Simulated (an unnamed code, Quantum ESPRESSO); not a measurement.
**AlAu (Pm-3m): faulty phonon inputs**

Aim: a sound run on AlAu (Pm-3m), then inputs with one fault each.

Calculated with Quantum ESPRESSO 7.5; DFT PBEsol, scalar-relativistic, plane waves, GBRV ultrasoft pseudopotentials.

Most raw output is cut from this account.

## Step 1: The starting structure

The structure is cubic, space group Pm-3m (No. 221). Conventional cell: a = 3.175 Å, b = 3.175 Å, c = 3.175 Å, α = 90.00°, β = 90.00°, γ = 90.00°. Al has 8 Au at 2.75 Å nearest. Nearest to Au lie 8 Al at 2.75 Å. Farther neighbours are not listed.

## Step 2: Ground state

Perturbation theory inherits every error of the wavefunctions, so the threshold is set near the limit of the arithmetic. Occupations are smeared.

Contents of scf.in:

```
&CONTROL
  calculation = 'scf'
  prefix      = 'x'
  outdir      = './tmp'
  pseudo_dir  = './pseudo'
  tprnfor     = .true.
  tstress     = .true.
/
&SYSTEM
  ibrav       = 0
  nat         = 2
  ntyp        = 2
  ecutwfc     = 40.0
  ecutrho     = 240.0
  occupations = 'smearing'
  smearing    = 'mv'
  degauss     = 0.02
/
&ELECTRONS
  conv_thr         = 1.0d-12
  mixing_beta      = 0.7
  electron_maxstep = 100
/
ATOMIC_SPECIES
 Al     26.9815  Al.upf
 Au    196.9666  Au.upf
CELL_PARAMETERS angstrom
     3.175114843    0.000000000    0.000000000
     0.000000000    3.175114843    0.000000000
     0.000000000    0.000000000    3.175114843
ATOMIC_POSITIONS crystal
 Al     0.000000000   0.000000000   0.000000000
 Au     0.500000000   0.500000000   0.500000000
K_POINTS automatic
 12 12 12 0 0 0
```

Run with:

```
OMP_NUM_THREADS=1 mpirun -n 4 pw.x -nk 4 -in scf.in > scf.out
```

Wall time 13 s (4 MPI ranks of Arm Neoverse N1, shared host).

This step gave:

```
volume per atom   : 16.00 Å³
pressure          : -0.075 GPa
gap on the k-mesh : 0 eV
```

The cell stands at -0.075 GPa, close enough for phonons.

## Step 3: Zone-centre response

At q = 0 one unit cell holds all displacements; symmetry groups them into irreducible representations that are solved one by one. With smeared occupations no response to a homogeneous field can be asked.

Contents of ph.in:

```
phonons
&INPUTPH
  prefix       = 'x'
  outdir       = './tmp'
  fildyn       = 'g.dyn'
  tr2_ph       = 1.0d-18
  alpha_mix(1) = 0.4
  nmix_ph      = 8
/
0.000000000 0.000000000 0.000000000
```

Run with:

```
OMP_NUM_THREADS=1 mpirun -n 4 ph.x -nk 4 -in ph.in > ph.out
```

The job ended after 1.7 min (4 MPI ranks).

Read from the output:

- largest acoustic frequency at the zone centre before the sum rule: -14.93 cm⁻¹
- highest optical zone-centre mode (no LO-TO term): 159.5 cm⁻¹
- lowest optical zone-centre mode: 159.5 cm⁻¹

The acoustic modes at Γ come out as far as 14.9 cm⁻¹ from zero, where they should vanish, a sizeable error of basis and grid or of the response kernel of this functional.

## Step 4: Zone-centre response: a prefix that no ground state has

It starts from a fresh copy of the ground state of step 2.

Contents of ph.in:

```
phonons
&INPUTPH
  prefix       = 'y'
  outdir       = './tmp'
  fildyn       = 'b.dyn'
  tr2_ph       = 1.0d-18
  alpha_mix(1) = 0.4
  nmix_ph      = 8
/
0.000000000 0.000000000 0.000000000
```

The job ended after 1.5 s (4 MPI ranks).

The program refused the input: “Error in routine read_xml_file (1): fatal error reading xml file”.

The fault: a prefix that no ground state has.

prefix and outdir have to be those of the pw.x run.

## Step 5: Results

| Property | Result |
| --- | --- |
| A prefix that no ground state has (ph.x) | refused: Error in routine read_xml_file (1): fatal error reading xml file |

What this shows: An error message ends the chain for a prefix that no ground state has.

[Host names and launcher messages were left out of these logs when they were recorded.]

[Logs are printed without paths, hosts, clocks, repeated set-up lines and the standing remarks that a program may print on its own settings, such as how far it seeks lower states.]

[Hosts, paths, dates, database ids (printed as entryN), source tags and the programs' standing remarks are cut or masked in the printed files.]
